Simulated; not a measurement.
## SiC (F-43m): Se_C, q = 0

Wanted: the geometry of Se_C at charge 0 in SiC (F-43m), and the states that it brings. We take a cell of 54 host atoms with 1 C taken out and 1 Se put in.

Main program and level: unnamed code; plane-wave PAW DFT, r2SCAN; relaxation and single points of a defect supercell.

### Step 1. The structure

The cell holds 54 atoms: 27 Si, 26 C and 1 Se. Cell: a = 9.242 Å, b = 9.242 Å, c = 9.242 Å, α = 60.0°, β = 60.0°, γ = 60.0°. It derives from SiC (space group F-43m). Nearest the centre at fractional (0.417, 0.417, 0.417): Se28 at 0.00 Å, Si29 at 1.89 Å, Si33 at 1.89 Å, Si45 at 1.89 Å, Si27 at 1.89 Å, C46 at 3.08 Å, C34 at 3.08 Å, C16 at 3.08 Å.

As a file:

```xyz
54
Lattice="0.0000 6.5349 6.5349 6.5349 0.0000 6.5349 6.5349 6.5349 0.0000" Properties=species:S:1:pos:R:3 pbc="T T T"
Si    0.0000    0.0000    0.0000
C     1.0891    1.0891    1.0891
Si    2.1783    2.1783    0.0000
C     3.2674    3.2674    1.0891
Si    4.3566    4.3566    0.0000
C     5.4457    5.4457    1.0891
Si    2.1783    0.0000    2.1783
C     3.2674    1.0891    3.2674
Si    4.3566    2.1783    2.1783
C     5.4457    3.2674    3.2674
Si    6.5349    4.3566    2.1783
C     7.6240    5.4457    3.2674
Si    4.3566    0.0000    4.3566
C     5.4457    1.0891    5.4457
Si    6.5349    2.1783    4.3566
C     7.6240    3.2674    5.4457
Si    8.7132    4.3566    4.3566
C     9.8023    5.4457    5.4457
Si    0.0000    2.1783    2.1783
C     1.0891    3.2674    3.2674
Si    2.1783    4.3566    2.1783
C     3.2674    5.4457    3.2674
Si    4.3566    6.5349    2.1783
C     5.4457    7.6240    3.2674
Si    2.1783    2.1783    4.3566
C     3.2674    3.2674    5.4457
Si    4.3566    4.3566    4.3566
Se    5.4457    5.4457    5.4457
Si    6.5349    6.5349    4.3566
C     7.6240    7.6240    5.4457
Si    4.3566    2.1783    6.5349
C     5.4457    3.2674    7.6240
Si    6.5349    4.3566    6.5349
C     7.6240    5.4457    7.6240
Si    8.7132    6.5349    6.5349
C     9.8023    7.6240    7.6240
Si    0.0000    4.3566    4.3566
C     1.0891    5.4457    5.4457
Si    2.1783    6.5349    4.3566
C     3.2674    7.6240    5.4457
Si    4.3566    8.7132    4.3566
C     5.4457    9.8023    5.4457
Si    2.1783    4.3566    6.5349
C     3.2674    5.4457    7.6240
Si    4.3566    6.5349    6.5349
C     5.4457    7.6240    7.6240
Si    6.5349    8.7132    6.5349
C     7.6240    9.8023    7.6240
Si    4.3566    4.3566    8.7132
C     5.4457    5.4457    9.8023
Si    6.5349    6.5349    8.7132
C     7.6240    7.6240    9.8023
Si    8.7132    8.7132    8.7132
C     9.8023    9.8023    9.8023
```

Screening for the image-charge correction: ε∞ = 7.06, ε0 = 10.43, computed on the host (DFPT, PBEsol, on the r2SCAN cell), and a cell off the functional's own equilibrium shifts the ionic part.

The cell's shortest repeat is 9.2 Å.

### Step 2. Relaxing the atoms, r2SCAN

Each atom starts 0.05 Å or so off its site in a random direction: a symmetric start keeps its symmetry, and would miss off-centre moves and Jahn–Teller distortions. Forces are taken on a 2×2×2 shifted mesh.

q0.relax/input.yaml reads:

```yaml
crystal:
  lattice:
    - [0.0, 2.17829624, 2.17829624]
    - [2.17829624, 0.0, 2.17829624]
    - [2.17829624, 2.17829624, 0.0]
  atoms:
    - { symbol: Si, position: [0.0, 0.0, 0.0] }
    - { symbol: C, position: [0.25, 0.25, 0.25] }
  supercell: [3, 3, 3]
  defects: [{ substitution: { at: 27, symbol: Se } }]
basis:
  ecutwfc: 500
  xc_grid: 2
hamiltonian:
  xc: r2scan
  pseudopotentials: { kind: paw, paw: { folder: soft_1 } }
kpoints:
  mp_grid: { grid: [2, 2, 2], shift: [0.5, 0.5, 0.5] }
scf:
  occupations: { method: fixed }
  max_iter: 60
output:
  forces: true
  charged_corrections: { epsilon: 7.06, static_epsilon: 10.43 }
relax:
  f_tol: 0.02
  max_steps: 80
  random_displacement: { amplitude: 0.05, seed: 1524 }
checkpoint:
  write: "../q0.relax.run"
  compress: false
  write_wavefunctions: true
  write_every: 100000
```

Launch:

```bash
> dft run input.yaml --threads 4 --pin off --max-ram 7536MiB --backend cpu --events-out ev --progress --plain --runs-dir out
```

Numbers of over 12 decimals in the logs are rounded to 6 here.

Log:

```text
[... repeated set-up lines and file paths are left out, and long positions are rounded to six places ...]
Engine: dft, aarch64-unknown-linux-gnu
Pseudopotentials: kind: paw
Pseudopotential: Si, paw, valence charge 4, recommended cutoff 500 eV (meta_gga), soft_1/Si.paw
Pseudopotential: C, paw, valence charge 4, recommended cutoff 500 eV (meta_gga), soft_1/C.paw
Pseudopotential: Se, paw, valence charge 16, recommended cutoff 500 eV (meta_gga), soft_1/Se.paw
Functional definition: r2SCAN
  parameter k0 = 0.174
  parameter k1 = 0.065
  parameter a1 = 4.9479
  exchange = r2scan_x(k0 = k0, k1 = k1, a1 = a1)
  correlation = r2scan_c
Crystal: 54 atoms, lattice volume = 558.142 Å³
Basis set: ecut = 500 eV, 14163 PW (Γ), exchange–correlation on 144×144×144 points (8 copies of the dense FFT grid, shifted against one another)
Bands: 168, of which v1, the nominal top of the filled ones, is band 114 counted from 1 (113 counted from 0)
Symmetry: 1 space group operations
k-points: 4 of 8 (time reversal used)
Non-local potential: Si, projectors of the file, l = 0: 2, l = 1: 2, l = 2: 1
Non-local potential: C, projectors of the file, l = 0: 2, l = 1: 2, l = 2: 1
Non-local potential: Se, projectors of the file, l = 0: 2, l = 1: 2, l = 2: 3, l = 3: 1
PAW form: soft (Blöchl's): semilocal exchange-correlation on the pseudo side does not see the compensation charge
PAW frozen core: Si, regenerated for the run's functional (the file was generated under x = pbe(κ = 0.804, μ = 0.219515), c = pbe(β = 0.066725))
PAW frozen core: C, regenerated for the run's functional (the file was generated under x = pbe(κ = 0.804, μ = 0.219515), c = pbe(β = 0.066725))
PAW frozen core: Se, regenerated for the run's functional (the file was generated under x = pbe(κ = 0.804, μ = 0.219515), c = pbe(β = 0.066725))
PAW one-centre angular grid: Si, 302 points (default); XC on 160 Gauss nodes
PAW one-centre angular grid: C, 302 points (default); XC on 219 of its mesh's 2255 points in the sphere
PAW one-centre angular grid: Se, 590 points (default); XC on 160 Gauss nodes
Initial density: superposition of atomic densities (chi_scale 0.1, normalization cell, long waves kept (reshape's long-wave potential 0.07 eV rms))
Initial wavefunctions: pseudopotential atomic-orbital guess
Functional: x = r2scan, c = r2scan; τ floored in thin density (d = 2e-4 eV/Å³)
SCF iter   1: F=—  HF=-29309.514458 eV  |F-HF|=—  |Δ(HF+E_count)|=         —  Δρ=1.33e-1  dr2=1.30e2  dr2_τ=1.37e1  ethr=3.10e-3  ⟨swp⟩=5.0  Hψ=2329  notcnv=0  defer=203
preconditioner: auto → Resta (q_TF=auto, 2.350 Å⁻¹)  ε∞=3.9  [insulator: Δε(μ)=0.063 eV  Ē_g=13.655 eV  n_scr=112 (ndim 8)  ℏωp=23.2 eV  f_vac=0.000  ε∞_Penn≈3.9]
SCF iter   2: F=—  HF=-29277.476985 eV  |F-HF|=—  |Δ(HF+E_count)|=    3.20e1  Δρ=4.96e-2  dr2=1.31e1  dr2_τ=1.44e0  ethr=3.10e-3  ⟨swp⟩=4.0  Hψ=1440  notcnv=0  defer=202
SCF iter   3: F=—  HF=-29277.814301 eV  |F-HF|=—  |Δ(HF+E_count)|=   3.37e-1  Δρ=1.88e-2  dr2=1.30e0  dr2_τ=4.20e-2  ethr=3.10e-3  ⟨swp⟩=3.0  Hψ=1063  notcnv=0  defer=207
SCF iter   4: F=—  HF=-29278.094332 eV  |F-HF|=—  |Δ(HF+E_count)|=   2.80e-1  Δρ=3.14e-3  dr2=8.26e-2  dr2_τ=2.78e-3  ethr=5.69e-4  ⟨swp⟩=3.0  Hψ=858  notcnv=0  defer=206
SCF iter   5: F=—  HF=-29278.081777 eV  |F-HF|=—  |Δ(HF+E_count)|=   1.26e-2  Δρ=1.08e-3  dr2=7.04e-3  dr2_τ=2.86e-4  ethr=3.62e-5  ⟨swp⟩=3.5  Hψ=953  notcnv=0  defer=208
SCF iter   6: F=—  HF=-29278.082257 eV  |F-HF|=—  |Δ(HF+E_count)|=   4.79e-4  Δρ=9.13e-4  dr2=7.44e-3  dr2_τ=1.02e-4  ethr=3.09e-6  ⟨swp⟩=3.0  Hψ=1132  notcnv=0  defer=208
SCF iter   7: F=—  HF=-29278.083146 eV  |F-HF|=—  |Δ(HF+E_count)|=   8.89e-4  Δρ=1.25e-3  dr2=1.46e-2  dr2_τ=1.22e-4  ethr=3.09e-6  ⟨swp⟩=2.8  Hψ=926  notcnv=0  defer=208
SCF iter   8: F=—  HF=-29278.082450 eV  |F-HF|=—  |Δ(HF+E_count)|=   6.95e-4  Δρ=5.67e-4  dr2=2.93e-3  dr2_τ=9.84e-6  ethr=3.09e-6  ⟨swp⟩=1.0  Hψ=479  notcnv=0  defer=208
SCF iter   9: F=—  HF=-29278.082366 eV  |F-HF|=—  |Δ(HF+E_count)|=   8.47e-5  Δρ=3.02e-4  dr2=8.35e-4  dr2_τ=2.80e-6  ethr=1.29e-6  ⟨swp⟩=1.0  Hψ=479  notcnv=0  defer=208
SCF iter  10: F=—  HF=-29278.082339 eV  |F-HF|=—  |Δ(HF+E_count)|=   2.64e-5  Δρ=1.09e-4  dr2=1.08e-4  dr2_τ=1.65e-6  ethr=3.66e-7  ⟨swp⟩=1.2  Hψ=480  notcnv=0  defer=208
SCF iter  11: F=—  HF=-29278.082338 eV  |F-HF|=—  |Δ(HF+E_count)|=   1.36e-6  Δρ=5.72e-5  dr2=3.11e-5  dr2_τ=1.06e-7  ethr=4.73e-8  ⟨swp⟩=1.5  Hψ=481  notcnv=0  defer=208
SCF iter  12: F=-29278.082335 eV  HF=-29278.082337 eV  |F-HF|=2.50e-6  |Δ(HF+E_count)|=   8.26e-7  Δρ=2.74e-5  dr2=6.59e-6  dr2_τ=5.77e-8  ethr=4.39e-9  ⟨swp⟩=5.0  Hψ=2015  notcnv=0
SCF 1 converged in 12 iterations: F = -29278.082335 eV  dr2 = 6.59e-6
  greatest PAW one-centre occupation: 1.000 electrons in one spin orbital (limit 2), on the Se atom at site 27 (counted from 0), in its partial waves of l = 2
relax step   1: F+E_penalty+E_count = -29278.08233453 eV  Δ(F+E_penalty+E_count) = +0.000e0 eV  max|allowed force component| = 9.390e0 eV/Å  Δτ_max = 0.0000 Å  (12 SCF iters, dr2 threshold 1.00e-5 eV, accepted)
[... the SCF cycles and remarks between the steps are left out from here to the last step ...]
relax step   2: F+E_penalty+E_count = -29285.54487824 eV  Δ(F+E_penalty+E_count) = -7.463e0 eV  max|allowed force component| = 3.923e0 eV/Å  Δτ_max = 0.1949 Å  (5 SCF iters, dr2 threshold 1.00e-4 eV, accepted)
relax step   3: F+E_penalty+E_count = -29287.62821207 eV  Δ(F+E_penalty+E_count) = -2.083e0 eV  max|allowed force component| = 3.832e-1 eV/Å  Δτ_max = 0.1915 Å  (6 SCF iters, dr2 threshold 1.00e-4 eV, accepted)
relax step   4: F+E_penalty+E_count = -29287.66452549 eV  Δ(F+E_penalty+E_count) = -3.631e-2 eV  max|allowed force component| = 8.077e-2 eV/Å  Δτ_max = 0.0198 Å  (5 SCF iters, dr2 threshold 9.18e-6 eV, accepted)
relax step   5: F+E_penalty+E_count = -29287.66661789 eV  Δ(F+E_penalty+E_count) = -2.092e-3 eV  max|allowed force component| = 9.749e-2 eV/Å  Δτ_max = 0.0150 Å  (5 SCF iters, dr2 threshold 4.08e-7 eV, accepted)
relax step   6: F+E_penalty+E_count = -29287.66770896 eV  Δ(F+E_penalty+E_count) = -1.091e-3 eV  max|allowed force component| = 1.510e-2 eV/Å  Δτ_max = 0.0034 Å  (4 SCF iters, dr2 threshold 5.94e-7 eV, accepted)
iter 1 solved again at ethr=1.26e-10 eV; its pass at ethr=3.10e-3 eV (dr2=2.87e-7 eV) is discarded
SCF iter   1: F=—  HF=-29287.667709 eV  |F-HF|=—  |Δ(HF+E_count)|=         —  Δρ=7.87e-6  dr2=2.87e-7  dr2_τ=1.10e-8  ethr=1.26e-10  ⟨swp⟩=1.0  Hψ=1580  notcnv=0  defer=208
SCF iter   2: F=-29287.667709 eV  HF=-29287.667709 eV  |F-HF|=4.01e-8  |Δ(HF+E_count)|=   6.15e-8  Δρ=4.76e-6  dr2=9.94e-8  dr2_τ=1.76e-9  ethr=4.39e-11  ⟨swp⟩=2.2  Hψ=1955  notcnv=0
SCF 7 converged in 2 iterations: F = -29287.667709 eV  dr2 = 9.94e-8
relax step   7: F+E_penalty+E_count = -29287.66770901 eV  Δ(F+E_penalty+E_count) = -5.168e-8 eV  max|allowed force component| = 1.506e-2 eV/Å  Δτ_max = 0.0000 Å  (2 SCF iters, accepted)
NSCF: frozen V_eff on 4 k-points
the band table was solved once a step of the walk had ended and its energy, with any forces and stress, was formed, with the checks that follow a solve (3888 applications of the Hamiltonian). They found nothing against the state; [...]
iter 1 solved again at ethr=4.36e-11 eV; its pass at ethr=3.10e-3 eV (dr2=9.94e-8 eV) is discarded
SCF iter   1: F=—  HF=-29287.667709 eV  |F-HF|=—  |Δ(HF+E_count)|=         —  Δρ=4.76e-6  dr2=9.94e-8  dr2_τ=1.76e-9  ethr=4.36e-11  ⟨swp⟩=1.0  Hψ=1880  notcnv=0
SCF iter   2: F=-29287.667709 eV  HF=-29287.667709 eV  |F-HF|=1.83e-8  |Δ(HF+E_count)|=   3.13e-8  Δρ=2.97e-6  dr2=4.04e-8  dr2_τ=6.33e-10  ethr=4.36e-11  ⟨swp⟩=3.0  Hψ=1598  notcnv=0
SCF 8 converged in 2 iterations: F = -29287.667709 eV  dr2 = 4.04e-8
NSCF: frozen V_eff on 4 k-points
the band table was solved once a step of the walk had ended and its energy, with any forces and stress, was formed, with the checks that follow a solve (2494 applications of the Hamiltonian). They found nothing against the state; [...]
SCF converged after 2 iterations
Free energy (F): -29287.667709 eV
Harris-Foulkes:  -29287.667709 eV  (|F-HF|=1.83e-8)
Internal energy: -29287.667709 eV  (E = F + TS)
E sigma→0 (E₀):  -29287.667709 eV
Fermi energy:    11.937252 eV
--- Per-component energies (eV) ---
  E_band       = 364.164156
  E_kinetic    = 3663.107876
  E_local      = -5557.207393  (includes V_loc(G=0)·N_el)
  E_nonlocal   = 813.531614
  E_hartree    = 2483.937815
  E_xc         = -2783.273483
  E_vxc        = -3229.415353  (∫ρ·V_xc dr)
  E_paw        = -18778.183867  (= ΣΔE_a)
  E_vpaw       = -444.290345  (= ΣTr[D̂ρ^β])
  E_aug_tail   = 0.000418  (compensation charges beyond the density's cutoff)
  E_vtau       = 150.562455  (kinetic-family band-sum trace: ∫τ·v_τ [+ j·A + Jᵃ·Aᵃ] dr)
  E_ewald      = -9125.108113
  E_core_change = -4.472575  (= ΣΔE_core)
  E_smearing   = -0.000000  (= −TS)
  E_closure    = 0.000000  (closes the sum)
  Σ components = -29287.667709   (vs F -29287.667709, Δ=0.00e0)
--- Forces (eV/Å), atoms counted from 1 ---
  atom   1  Si     0.00661104     0.00413998     0.00115539
  atom   2  C      0.00679916     0.00273818     0.00399600
  [... 9 atoms left out ...]
  atom  12  C     -0.00317707     0.00250626     0.00403963
  [... 3 atoms left out ...]
  atom  16  C     -0.00125674     0.00338194     0.00101829
  [... 10 atoms left out ...]
  atom  27  Si    -0.00478905    -0.00295004     0.00367024
  atom  28  Se     0.00899376    -0.01313302     0.00380798
  atom  29  Si     0.01381987     0.00543359     0.00135679
  atom  30  C     -0.00974065    -0.00025722    -0.00419256
  [... 2 atoms left out ...]
  atom  33  Si    -0.00236147     0.01070543    -0.00224519
  atom  34  C     -0.00604644    -0.00516787    -0.00366149
  [... 10 atoms left out ...]
  atom  45  Si    -0.00000681     0.01093382     0.01497359
  atom  46  C     -0.00329231    -0.00644297    -0.00714303
  [... 8 atoms left out ...]
  max |Σ_I F_I| component: 4.48e-3 eV/Å
--- Band table (eV) ---
  k-point 0: bands = ["-39.0623", "-39.0621", "-39.0588", "-39.0471", [... 160 left out ...] "18.1210", "18.5228", "18.6468", "18.6469"]
  k-point 1: bands = ["-39.0623", "-39.0621", "-39.0588", "-39.0471", [... 160 left out ...] "18.3443", "18.3447", "18.3989", "18.4957"]
  [... further k-points left out ...]
--- Relaxed structure (7 steps of the walk, 7 accepted, 0 SCFs on fresh bases) ---
  F+E_penalty+E_count = -29287.66770901 eV   max|allowed force component| = 1.506e-2 eV/Å
  atoms:
    - { symbol: Si, position: [0.000307, 0.000324, -0.001186] }
    - { symbol: C, position: [0.083656, 0.083659, 0.082194] }
    [... 9 atoms left out ...]
    - { symbol: C, position: [0.079605, 0.418033, 0.751759] }
    [... 3 atoms left out ...]
    - { symbol: C, position: [0.079586, 0.753208, 0.416596] }
    [... 10 atoms left out ...]
    - { symbol: Si, position: [0.317047, 0.317088, 0.315639] }
    - { symbol: Se, position: [0.416576, 0.416578, 0.415118] }
    - { symbol: Si, position: [0.318443, 0.318407, 0.711788] }
    - { symbol: C, position: [0.418065, 0.418140, 0.751780] }
    [... 2 atoms left out ...]
    - { symbol: Si, position: [0.318366, 0.713440, 0.316923] }
    - { symbol: C, position: [0.418103, 0.753246, 0.416679] }
    [... 10 atoms left out ...]
    - { symbol: Si, position: [0.713198, 0.318424, 0.317002] }
    - { symbol: C, position: [0.753245, 0.418098, 0.416645] }
    [... 8 atoms left out ...]
```

Wall time 2.8 min (4 threads of Arm Neoverse V1, shared host); peak memory 2.9 GiB; 11 min of CPU time.

The steps of the relaxation:

| step | energy less that of the first step (eV) | largest force component (eV/Å) |
| --- | --- | --- |
| 1 | 0.0000 | 9.3901 |
| 2 | -7.4625 | 3.9232 |
| 3 | -9.5459 | 0.3832 |
| 4 | -9.5822 | 0.0808 |
| 5 | -9.5843 | 0.0975 |
| 6 | -9.5854 | 0.0151 |
| 7 | -9.5854 | 0.0151 |

The atoms that moved most (Å, from the sites as typed, ahead of the random displacement, the mean shift of all atoms taken out):

| atom | dx | dy | dz | length |
| --- | --- | --- | --- | --- |
| Si27 | -0.219 | -0.219 | -0.219 | 0.379 |
| Si33 | 0.202 | -0.202 | 0.202 | 0.349 |
| Si29 | 0.201 | 0.201 | -0.201 | 0.348 |
| Si45 | -0.201 | 0.201 | 0.200 | 0.348 |
| C26 | -0.025 | -0.026 | 0.018 | 0.040 |
| C10 | 0.018 | -0.026 | -0.025 | 0.040 |
| C22 | -0.025 | 0.017 | -0.026 | 0.040 |
| C34 | 0.025 | 0.013 | 0.024 | 0.037 |

The largest force component ends at 0.0151 eV/Å, within the tolerance of 0.02 eV/Å. The energy fell by 9.59 eV, counted from the randomly displaced start.

Neighbours of Se28 at the end:

| atom | distance (Å) |
| --- | --- |
| Si45 | 2.238 |
| Si29 | 2.239 |
| Si33 | 2.240 |
| Si27 | 2.252 |
| C22 | 3.106 |
| C26 | 3.106 |
| C10 | 3.106 |
| C40 | 3.113 |
| C44 | 3.113 |
| C12 | 3.113 |
| C32 | 3.113 |
| C24 | 3.113 |
| C16 | 3.113 |
| C30 | 3.126 |
| C46 | 3.126 |
| C34 | 3.126 |

[end of part 1 of 2]

[Logs are printed without paths, hosts, clocks, repeated set-up lines and the standing remarks that a program may print on its own settings, such as how far it seeks lower states.]

[Hosts, paths, dates, database ids (printed as entryN), source tags and the programs' standing remarks are cut or masked in the printed files.]

[A defect's name tells the site on which it was built; relaxed atoms can leave that site.]

[For some hosts the program warned that the k-mesh of the response run may be too coarse for force constants and the static dielectric constant; such warnings are not shown here.]
